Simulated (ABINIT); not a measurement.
# Converging GW for BAs (P6_3mc) in ABINIT, part 2 of 2

Wanted: a converged G0W0 gap of BAs (P6_3mc), or an estimate of the limit.

ABINIT 10.8.3; LDA and many-body steps on it, plane waves. Known limits of the many-body steps: not at the basis limit; no spin-orbit coupling; coarse k mesh.

So far. Step 3 (Screening, 3×3×2 mesh, 156 bands, screening to 127.6 eV): Local fields lower ε∞ by 10 %. On a Γ-centred mesh this coarse the value itself is usually too large, while a short band sum pulls it down. Step 4 (156 bands, 127.6 eV): The gap on the mesh goes from 1.38 eV to 1.89 eV, a correction of +0.51 eV.

## Step 6: 224 bands, 169 eV

This step: G0W0 on LDA, plane waves, norm-conserving pseudopotentials.

The input, run.abi:

```
acell 3*1.0 Angstrom
rprim 
  3.390934005812 -0.000000000003 0.000000000000
  -1.695467002904 2.936634991591 0.000000000000
  0.000000000000 0.000000000000 5.609546000000
ntypat 2
znucl 5 33
natom 4
typat 1 1 2 2
xred 
  0.333333333333 0.666666666667 0.374676000000
  0.666666666667 0.333333333333 0.874676000000
  0.333333333333 0.666666666667 0.000323000000
  0.666666666667 0.333333333333 0.500323000000
pp_dirpath "pseudos"
pseudos "B.upf, As.upf"
ecut 44
ngkpt 3 3 2
nshiftk 1
shiftk 0 0 0
kptopt 1
chksymbreak 0
istwfk *1
occopt 1
irdwfk 1
optdriver 4
nband 224
gwcalctyp 0
ecutsigx 44
symsigma 1
nkptgw 3
kptgw 
  0.0000000000 0.0000000000 0.0000000000
  0.3333333333 0.3333333333 0.0000000000
  0.0000000000 0.0000000000 0.5000000000
bdgw 
  25 29
  24 29
  23 28
ecuteps 6.21
irdscr 1
ppmodel 1
indata_prefix "in"
outdata_prefix "out"
tmpdata_prefix "tmp"
```

Command:

```console
OMP_NUM_THREADS=1 mpirun -n 8 abinit run.abi > log
```

The program printed:

```text
.Version 10.8.3 of ABINIT. v10.8.2 released Aug 2026.

 Symmetries : space group P6_3 m c (#186); Bravais hP (primitive hexag.)
[... echo of the input left out ...]
== DATASET  1 ==================================================================
-   mpi_nproc: 8, omp_nthreads: 1 (-1 if OMP is not activated)

--- !DatasetInfo
iteration_state: {dtset: 1, }
dimensions: {natom: 4, nkpt: 6, mband: 224, nsppol: 1, nspinor: 1, nspden: 1, mpw: 5275, }
cutoff_energies: {ecut:  44.0, pawecutdg:  -1.0, }
electrons: {nelect:   5.20000000E+01, charge:   0.00000000E+00, occopt:   1.00000000E+00, tsmear:   1.00000000E-02, }

 SIGMA: Calculation of the GW corrections

 Based on a program developped by R.W. Godby, V. Olevano, G. Onida, and L. Reining.
 Incorporated in ABINIT by V. Olevano, G.-M. Rignanese, and M. Torrent.
.Using double precision arithmetic ; gwpc =  8

[... cell and pseudopotentials left out ...]
--------------------------------------------------------------------------------

 ==== K-mesh for the wavefunctions ====
 Number of points in the irreducible wedge :     6
[... list of points left out ...]
 Together with 12 symmetry operations and time-reversal symmetry
 yields    18 points in the full Brillouin Zone.

 ==== Q-mesh for screening function ====
 Number of points in the irreducible wedge :     6
[... list of points left out ...]
 Together with 12 symmetry operations and time-reversal symmetry
 yields    18 points in the full Brillouin Zone.

 vcoul_init : cutoff-mode = AUXILIARY_FUNCTION
 q-points for optical limit:   1
     1)      0.000010    0.000020    0.000030
 setmesh: FFT mesh size selected  =    36x   36x   64
          total number of points  =        82944

 Number of electrons calculated from density =   52.0000; Expected =   52.0000
[...]
number of plane-waves for wavefunctions          5275
 number of bands                                   224
 number of q-points in IBZ                           6
 number of frequencies                               2
 number of real frequencies                          1
 number of imag frequencies                          1

 matrix elements of self-energy operator (all in [eV])

 Perturbative Calculation

--- !SelfEnergy_ee
iteration_state: {dtset: 1, }
kpoint     : [   0.000,    0.000,    0.000, ]
spin       : 1
KS_gap     :    2.029
QP_gap     :    2.709
Delta_QP_KS:    0.680
data: !SigmaeeData |
     Band     E0 <VxcDFT>   SigX SigC(E0)      Z dSigC/dE  Sig(E)    E-E0       E
       25   7.671 -14.446 -15.805   1.042   0.806  -0.241 -14.701  -0.255   7.417
       26   7.671 -14.446 -15.805   1.042   0.806  -0.241 -14.701  -0.255   7.417
       27   9.700 -13.516  -8.127  -4.861   0.806  -0.241 -13.091   0.425  10.125
[...]
--- !SelfEnergy_ee
iteration_state: {dtset: 1, }
kpoint     : [   0.333,    0.333,    0.000, ]
spin       : 1
KS_gap     :    5.814
QP_gap     :    6.575
Delta_QP_KS:    0.762
data: !SigmaeeData |
     Band     E0 <VxcDFT>   SigX SigC(E0)      Z dSigC/dE  Sig(E)    E-E0       E
[...]
--- !SelfEnergy_ee
iteration_state: {dtset: 1, }
kpoint     : [   0.000,    0.000,    0.500, ]
spin       : 1
KS_gap     :    3.951
QP_gap     :    4.741
Delta_QP_KS:    0.790
data: !SigmaeeData |
     Band     E0 <VxcDFT>   SigX SigC(E0)      Z dSigC/dE  Sig(E)    E-E0       E
[...]
27  10.391 -13.514  -7.982  -4.929   0.806  -0.241 -13.029   0.485  10.876
       28  10.391 -13.514  -7.982  -4.929   0.806  -0.241 -13.029   0.485  10.876

== END DATASET(S) ==============================================================
================================================================================

 -outvars: echo values of variables after computation  --------
           etotal      0.0000000000E+00
            nband         224
             nkpt           6
          spgroup         186
 [... the other variables as echoed above ...]

 Calculation completed.
```

Elapsed: 10 s, on 8 MPI ranks of AMD EPYC 9B45 (Zen 5), shared host; peak memory 1.8 GiB.

This step gave:

| Property | Result |
| --- | --- |
| G0W0 gap on the points computed | 1.967 eV |
| starting gap on the mesh | 1.377 eV |
| k of the valence top | 0, 0, 0 |
| k of the conduction bottom | 0.3333, 0.3333, 0 |
| Z at the valence top | 0.806 |
| Z at the conduction bottom | 0.824 |
| least direct G0W0 gap on the computed points | 2.708 eV |

Against G0W0 in ABINIT (3×3×2 mesh, 156 bands, screening to 127.6 eV, Godby-Needs plasmon pole), the gap moves by +0.075 eV.

## Step 7: Screening, 3×3×2 mesh, 332 bands, screening to 225.3 eV

This step: RPA screening on LDA, plane waves, norm-conserving pseudopotentials.

run.abi: that of step 6 with these lines changed.

```diff
@@ -25,19 +25,8 @@
 irdwfk 1
-optdriver 4
-nband 224
-gwcalctyp 0
-ecutsigx 44
-symsigma 1
-nkptgw 3
-kptgw 
-  0.0000000000 0.0000000000 0.0000000000
-  0.3333333333 0.3333333333 0.0000000000
-  0.0000000000 0.0000000000 0.5000000000
-bdgw 
-  25 29
-  24 29
-  23 28
-ecuteps 6.21
-irdscr 1
-ppmodel 1
+optdriver 3
+nband 332
+ecuteps 8.28
+inclvkb 2
+awtr 1
+symchi 1
 indata_prefix "in"
```

The program printed:

```text
.Version 10.8.3 of ABINIT. v10.8.2 released Aug 2026.

 Symmetries : space group P6_3 m c (#186); Bravais hP (primitive hexag.)
[... echo of the input left out ...]
== DATASET  1 ==================================================================
-   mpi_nproc: 8, omp_nthreads: 1 (-1 if OMP is not activated)

--- !DatasetInfo
iteration_state: {dtset: 1, }
dimensions: {natom: 4, nkpt: 6, mband: 332, nsppol: 1, nspinor: 1, nspden: 1, mpw: 5275, }
cutoff_energies: {ecut:  44.0, pawecutdg:  -1.0, }
[...]
--------------------------------------------------------------------------------
[... chi0 elements left out ...]
 For q-point:  0.000010 0.000020 0.000030
  dielectric constant =  14.1281
  dielectric constant without local fields =  15.6590

  Average fulfillment of the sum rule on Im[epsilon] for q-point    1 :     64.72  [%]
[... wings left out ...]
  q-point number  2        q = ( 0.333333, 0.000000, 0.000000) [r.l.u.]
--------------------------------------------------------------------------------
[... chi0 elements left out ...]
  Average fulfillment of the sum rule on Im[epsilon] for q-point    2 :     67.25  [%]

 [... 4 further q-points ...]
```

It took 23 s on 8 MPI ranks; peak memory 2.5 GiB; 3.1 min of CPU time.

Numbers from this step:

| Property | Result |
| --- | --- |
| ε∞ with local fields, on this mesh, along the program's q direction | 14.13 |
| the same without local fields | 15.66 |
| plasma frequency | 35.83 eV |
| plane waves in the screening matrix | 403 |

## Step 8: 332 bands, 225.3 eV

This step: G0W0 on LDA, plane waves, norm-conserving pseudopotentials.

run.abi: that of step 7 with these lines changed.

```diff
@@ -25,8 +25,19 @@
 irdwfk 1
-optdriver 3
+optdriver 4
 nband 332
+gwcalctyp 0
+ecutsigx 44
+symsigma 1
+nkptgw 3
+kptgw 
+  0.0000000000 0.0000000000 0.0000000000
+  0.3333333333 0.3333333333 0.0000000000
+  0.0000000000 0.0000000000 0.5000000000
+bdgw 
+  25 29
+  24 29
+  23 28
 ecuteps 8.28
-inclvkb 2
-awtr 1
-symchi 1
+irdscr 1
+ppmodel 1
 indata_prefix "in"
```

The program printed:

```text
.Version 10.8.3 of ABINIT. v10.8.2 released Aug 2026.

 Symmetries : space group P6_3 m c (#186); Bravais hP (primitive hexag.)
[... echo of the input left out ...]
== DATASET  1 ==================================================================
-   mpi_nproc: 8, omp_nthreads: 1 (-1 if OMP is not activated)

--- !DatasetInfo
iteration_state: {dtset: 1, }
dimensions: {natom: 4, nkpt: 6, mband: 332, nsppol: 1, nspinor: 1, nspden: 1, mpw: 5275, }
cutoff_energies: {ecut:  44.0, pawecutdg:  -1.0, }
[...]
Band     E0 <VxcDFT>   SigX SigC(E0)      Z dSigC/dE  Sig(E)    E-E0       E
[...]
27  10.391 -13.514  -7.982  -5.051   0.806  -0.240 -13.126   0.387  10.778
       28  10.391 -13.514  -7.982  -5.051   0.806  -0.240 -13.126   0.387  10.778

== END DATASET(S) ==============================================================
================================================================================

 -outvars: echo values of variables after computation  --------
           etotal      0.0000000000E+00
            nband         332
             nkpt           6
          spgroup         186
 [... the other variables as echoed above ...]

 Calculation completed.
```

Run time: 25 s. Hardware: 8 MPI ranks; peak memory 2.3 GiB.

Numbers from this step:

```yaml
g0w0_gap_on_the_points_computed: 2.024 eV
starting_gap_on_the_mesh: 1.377 eV
k_of_the_valence_top: 0, 0, 0
k_of_the_conduction_bottom: 0.3333, 0.3333, 0
least_direct_g0w0_gap_on_the_computed_points: 2.711 eV
```

Against G0W0 in ABINIT (3×3×2 mesh, 224 bands, screening to 169 eV, Godby-Needs plasmon pole), the gap moves by +0.057 eV.

## Step 9: Screening, 3×3×2 mesh, 480 bands, screening to 292.8 eV

This step: RPA screening on LDA, plane waves, norm-conserving pseudopotentials.

run.abi: that of step 8 with these lines changed.

```diff
@@ -25,19 +25,8 @@
 irdwfk 1
-optdriver 4
-nband 332
-gwcalctyp 0
-ecutsigx 44
-symsigma 1
-nkptgw 3
-kptgw 
-  0.0000000000 0.0000000000 0.0000000000
-  0.3333333333 0.3333333333 0.0000000000
-  0.0000000000 0.0000000000 0.5000000000
-bdgw 
-  25 29
-  24 29
-  23 28
-ecuteps 8.28
-irdscr 1
-ppmodel 1
+optdriver 3
+nband 480
+ecuteps 10.76
+inclvkb 2
+awtr 1
+symchi 1
 indata_prefix "in"
```

The program printed:

```text
.Version 10.8.3 of ABINIT. v10.8.2 released Aug 2026.

 Symmetries : space group P6_3 m c (#186); Bravais hP (primitive hexag.)
[... echo of the input left out ...]
== DATASET  1 ==================================================================
-   mpi_nproc: 8, omp_nthreads: 1 (-1 if OMP is not activated)

--- !DatasetInfo
iteration_state: {dtset: 1, }
dimensions: {natom: 4, nkpt: 6, mband: 480, nsppol: 1, nspinor: 1, nspden: 1, mpw: 5275, }
cutoff_energies: {ecut:  44.0, pawecutdg:  -1.0, }
[...]
--------------------------------------------------------------------------------
[... chi0 elements left out ...]
 For q-point:  0.000010 0.000020 0.000030
  dielectric constant =  14.1289
  dielectric constant without local fields =  15.6621

  Average fulfillment of the sum rule on Im[epsilon] for q-point    1 :     76.61  [%]
[... wings left out ...]
  q-point number  2        q = ( 0.333333, 0.000000, 0.000000) [r.l.u.]
--------------------------------------------------------------------------------
[... chi0 elements left out ...]
  Average fulfillment of the sum rule on Im[epsilon] for q-point    2 :     79.35  [%]

 [... 4 further q-points ...]
```

It took 46 s on 8 MPI ranks; peak memory 3.1 GiB.

Numbers from this step:

```
ε∞ with local fields, on this mesh, along the program's q direction : 14.13
the same without local fields                                       : 15.66
plasma frequency                                                    : 35.83 eV
plane waves in the screening matrix                                 : 627
```

## Step 10: 480 bands, 292.8 eV

This step: G0W0 on LDA, plane waves, norm-conserving pseudopotentials.

run.abi: that of step 9 with these lines changed.

```diff
@@ -25,8 +25,19 @@
 irdwfk 1
-optdriver 3
+optdriver 4
 nband 480
+gwcalctyp 0
+ecutsigx 44
+symsigma 1
+nkptgw 3
+kptgw 
+  0.0000000000 0.0000000000 0.0000000000
+  0.3333333333 0.3333333333 0.0000000000
+  0.0000000000 0.0000000000 0.5000000000
+bdgw 
+  25 29
+  24 29
+  23 28
 ecuteps 10.76
-inclvkb 2
-awtr 1
-symchi 1
+irdscr 1
+ppmodel 1
 indata_prefix "in"
```

The program printed:

```text
.Version 10.8.3 of ABINIT. v10.8.2 released Aug 2026.

 Symmetries : space group P6_3 m c (#186); Bravais hP (primitive hexag.)
[... echo of the input left out ...]
== DATASET  1 ==================================================================
-   mpi_nproc: 8, omp_nthreads: 1 (-1 if OMP is not activated)

--- !DatasetInfo
iteration_state: {dtset: 1, }
dimensions: {natom: 4, nkpt: 6, mband: 480, nsppol: 1, nspinor: 1, nspden: 1, mpw: 5275, }
cutoff_energies: {ecut:  44.0, pawecutdg:  -1.0, }
[...]
Band     E0 <VxcDFT>   SigX SigC(E0)      Z dSigC/dE  Sig(E)    E-E0       E
[...]
27  10.391 -13.514  -7.982  -5.132   0.805  -0.242 -13.192   0.321  10.712
       28  10.391 -13.514  -7.982  -5.132   0.805  -0.242 -13.192   0.321  10.712

== END DATASET(S) ==============================================================
================================================================================

 -outvars: echo values of variables after computation  --------
           etotal      0.0000000000E+00
            nband         480
             nkpt           6
          spgroup         186
 [... the other variables as echoed above ...]

 Calculation completed.
```

Wall time 79 s (8 MPI ranks); peak memory 3.5 GiB.

Numbers from this step:

| Property | Result |
| --- | --- |
| G0W0 gap on the points computed | 2.060 eV |
| starting gap on the mesh | 1.377 eV |
| k of the valence top | 0, 0, 0 |
| k of the conduction bottom | 0.3333, 0.3333, 0 |
| least direct G0W0 gap on the computed points | 2.710 eV |

Against G0W0 in ABINIT (3×3×2 mesh, 332 bands, screening to 225.3 eV, Godby-Needs plasmon pole), the gap moves by +0.036 eV.

## Step 11: Screening, 3×3×2 mesh, 685 bands, screening to 375.5 eV

This step: RPA screening on LDA, plane waves, norm-conserving pseudopotentials.

run.abi: that of step 10 with these lines changed.

```diff
@@ -25,19 +25,8 @@
 irdwfk 1
-optdriver 4
-nband 480
-gwcalctyp 0
-ecutsigx 44
-symsigma 1
-nkptgw 3
-kptgw 
-  0.0000000000 0.0000000000 0.0000000000
-  0.3333333333 0.3333333333 0.0000000000
-  0.0000000000 0.0000000000 0.5000000000
-bdgw 
-  25 29
-  24 29
-  23 28
-ecuteps 10.76
-irdscr 1
-ppmodel 1
+optdriver 3
+nband 685
+ecuteps 13.8
+inclvkb 2
+awtr 1
+symchi 1
 indata_prefix "in"
```

The program printed:

```text
.Version 10.8.3 of ABINIT. v10.8.2 released Aug 2026.

 Symmetries : space group P6_3 m c (#186); Bravais hP (primitive hexag.)
[... echo of the input left out ...]
== DATASET  1 ==================================================================
-   mpi_nproc: 8, omp_nthreads: 1 (-1 if OMP is not activated)

--- !DatasetInfo
iteration_state: {dtset: 1, }
dimensions: {natom: 4, nkpt: 6, mband: 685, nsppol: 1, nspinor: 1, nspden: 1, mpw: 5275, }
cutoff_energies: {ecut:  44.0, pawecutdg:  -1.0, }
[...]
--------------------------------------------------------------------------------
[... chi0 elements left out ...]
 For q-point:  0.000010 0.000020 0.000030
  dielectric constant =  14.1298
  dielectric constant without local fields =  15.6639

  Average fulfillment of the sum rule on Im[epsilon] for q-point    1 :     88.59  [%]
[... wings left out ...]
  q-point number  2        q = ( 0.333333, 0.000000, 0.000000) [r.l.u.]
--------------------------------------------------------------------------------
[... chi0 elements left out ...]
  Average fulfillment of the sum rule on Im[epsilon] for q-point    2 :     91.27  [%]

 [... 4 further q-points ...]
```

It took 2.5 min on 8 MPI ranks; peak memory 4 GiB; 20 min of CPU time.

Numbers from this step:

| Quantity | Value |
| --- | --- |
| ε∞ with local fields, on this mesh, along the program's q direction | 14.13 |
| the same without local fields | 15.66 |
| plasma frequency | 35.83 eV |
| plane waves in the screening matrix | 941 |

## Step 12: 685 bands, 375.5 eV

This step: G0W0 on LDA, plane waves, norm-conserving pseudopotentials.

run.abi: that of step 11 with these lines changed.

```diff
@@ -25,8 +25,19 @@
 irdwfk 1
-optdriver 3
+optdriver 4
 nband 685
+gwcalctyp 0
+ecutsigx 44
+symsigma 1
+nkptgw 3
+kptgw 
+  0.0000000000 0.0000000000 0.0000000000
+  0.3333333333 0.3333333333 0.0000000000
+  0.0000000000 0.0000000000 0.5000000000
+bdgw 
+  25 29
+  24 29
+  23 28
 ecuteps 13.8
-inclvkb 2
-awtr 1
-symchi 1
+irdscr 1
+ppmodel 1
 indata_prefix "in"
```

The program printed:

```text
.Version 10.8.3 of ABINIT. v10.8.2 released Aug 2026.

 Symmetries : space group P6_3 m c (#186); Bravais hP (primitive hexag.)
[... echo of the input left out ...]
== DATASET  1 ==================================================================
-   mpi_nproc: 8, omp_nthreads: 1 (-1 if OMP is not activated)

--- !DatasetInfo
iteration_state: {dtset: 1, }
dimensions: {natom: 4, nkpt: 6, mband: 685, nsppol: 1, nspinor: 1, nspden: 1, mpw: 5275, }
cutoff_energies: {ecut:  44.0, pawecutdg:  -1.0, }
[...]
Band     E0 <VxcDFT>   SigX SigC(E0)      Z dSigC/dE  Sig(E)    E-E0       E
[...]
27  10.391 -13.514  -7.982  -5.188   0.806  -0.241 -13.237   0.277  10.668
       28  10.391 -13.514  -7.982  -5.188   0.806  -0.241 -13.237   0.277  10.668

== END DATASET(S) ==============================================================
================================================================================

 -outvars: echo values of variables after computation  --------
           etotal      0.0000000000E+00
            nband         685
             nkpt           6
          spgroup         186
 [... the other variables as echoed above ...]

 Calculation completed.
```

Run time: 4.1 min. Hardware: 8 MPI ranks; peak memory 5.8 GiB.

This step gave:

| Item | Value |
| --- | --- |
| G0W0 gap on the points computed | 2.085 eV |
| starting gap on the mesh | 1.377 eV |
| k of the valence top | 0, 0, 0 |
| k of the conduction bottom | 0.3333, 0.3333, 0 |
| least direct G0W0 gap on the computed points | 2.706 eV |

Against G0W0 in ABINIT (3×3×2 mesh, 480 bands, screening to 292.8 eV, Godby-Needs plasmon pole), the gap moves by +0.025 eV.

## Step 13: The runs together

Times are wall times on 8 MPI ranks of AMD EPYC 9B45 (Zen 5), shared host, good to a factor of about two. A run's time includes the screening step that it read.

| run | mesh | bands | screening cutoff (eV) | DFT gap (eV) | gap on the mesh (eV) | direct (eV) | ε∞ used | time |
| --- | --- | --- | --- | --- | --- | --- | --- | --- |
| 156 bands, 127.6 eV | 3×3×2 | 156 | 127.6 | 1.377 | 1.892 | 2.706 | 14.13 | 16 s |
| 224 bands, 169 eV | 3×3×2 | 224 | 169 | 1.377 | 1.967 | 2.708 | 14.12 | 27 s |
| 332 bands, 225.3 eV | 3×3×2 | 332 | 225.3 | 1.377 | 2.024 | 2.711 | 14.13 | 48 s |
| 480 bands, 292.8 eV | 3×3×2 | 480 | 292.8 | 1.377 | 2.060 | 2.710 | 14.13 | 2.1 min |
| 685 bands, 375.5 eV | 3×3×2 | 685 | 375.5 | 1.377 | 2.085 | 2.706 | 14.13 | 6.6 min |

## Step 14: Outcome

| Item | Value |
| --- | --- |
| 156 bands, 127.6 eV | 1.892 eV |
| 224 bands, 169 eV | 1.967 eV |
| 332 bands, 225.3 eV | 2.024 eV |
| 480 bands, 292.8 eV | 2.060 eV |
| 685 bands, 375.5 eV | 2.085 eV |
| known limits | not at the basis limit; no spin-orbit coupling; coarse k mesh |

From the first rung to the last the gap moves by +0.19 eV for 25 times the time. In the G0W0 runs levels were corrected at 3 k points alone, so a gap called «on the mesh» is the least over those, and an edge elsewhere would be missed. A denser mesh or path gives a starting gap of 1.10 eV: the GW mesh misses a band edge, so its gaps are not the fundamental one. The 3×3×2 mesh is coarse for this cell, which bears on the long-range parts of exchange and screening. The many-body steps are scalar-relativistic: spin-orbit coupling is not in them.

[Paths, hosts, dates, memory and timing lines, banners, echoed tables and standing remarks are left out of the program output.]

[Logs are printed without paths, hosts, clocks, repeated set-up lines and the standing remarks that a program may print on its own settings, such as how far it seeks lower states.]

[Runs of the session that timed out or met a known fault of the program may be left out.]

[Hosts, paths, dates, database ids (printed as entryN), source tags and the programs' standing remarks are cut or masked in the printed files.]

[G0W0 gaps are taken among the corrected bands and points alone; a level outside them can change the order at an edge.]

[Where the unnamed code stands beside ABINIT at settings called matched, ABINIT's density can come from a denser mesh and the files from another edition; pairs whose starting gaps differed by over 0.03 eV were left out, so agreement reads better than it is.]
